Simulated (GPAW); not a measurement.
# CaF2 (Fm-3m): refractive index against wavelength

The refractive index of CaF2 (Fm-3m) below the direct gap (7.53 eV on the mesh) is read from one computed spectrum, n = √(Re ε).

Cell: a, b, c = 3.862, 3.862, 3.862 Å (primitive vectors), 3 atoms.

Method: GPAW 26.7.0, PBE, RPA, k-mesh 10×10×10, local fields up to 60 eV, Lorentzian half width 0.15 eV.

Launch of the response step: `OMP_NUM_THREADS=1 python df.py`. The run took 35 s, its band step included, on 1 thread of Arm Neoverse V2, with other jobs on the host.

```tsv
wavelength (nm)	photon energy E (eV)	n
532	2.331	1.4836
450	2.755	1.4894
405	3.061	1.4943
365	3.397	1.5006
308	4.025	1.5149
266	4.661	1.5337
248	4.999	?
```

In the single-oscillator model n² − 1 = E₀E_d/(E₀² − E²), so 1/(n² − 1) = E₀/E_d − E²/(E₀E_d) is linear in E².

Working, on the rows shown:

| x = E² (eV²) | y = 1/(n² − 1) |
| --- | --- |
| 5.43137 | 0.832592 |
| 7.59115 | 0.820808 |
| 9.37179 | 0.811074 |
| 11.5384 | 0.798849 |
| 16.2043 | 0.772247 |
| 21.7255 | 0.739516 |

Means: x̄ = 11.977, ȳ = 0.79585. Σ(x − x̄)(y − ȳ) = -1.04, Σ(x − x̄)² = 182. Slope = -1.04 / 182 = -0.005715; intercept = ȳ − slope · x̄ = 0.86429. Turned back into n, the line misses the rows shown by at most 0.00037.

Fill in the last column of the withheld row.

At x = 24.994 the line gives y = 0.72146, that is 1.5447. The run gave 1.5459, so the extrapolation is off by 0.0012, 1.9 % of the range in the table.

Refitted with all rows, the slope is -0.005781 and the intercept 0.86493. These give E₀ = √(intercept/−slope) = 12.23 eV and E_d = E₀/intercept = 14.1 eV; E₀ is 1.6 times the direct gap. The electronic limit at long wavelengths, without lattice vibrations, is n = √(1 + 1/intercept) = 1.468. Excitons are left out; PBE gaps are as a rule too small. The values come from a sum over the points of one k-mesh and carry its error, which grows as the direct gap shrinks. This version of GPAW has incomplete matrix elements in the optical limit, which can lower ε − 1 by up to a tenth where first-row anions or d states rule.

[Logs are printed without paths, hosts, clocks, repeated set-up lines and the standing remarks that a program may print on its own settings, such as how far it seeks lower states.]
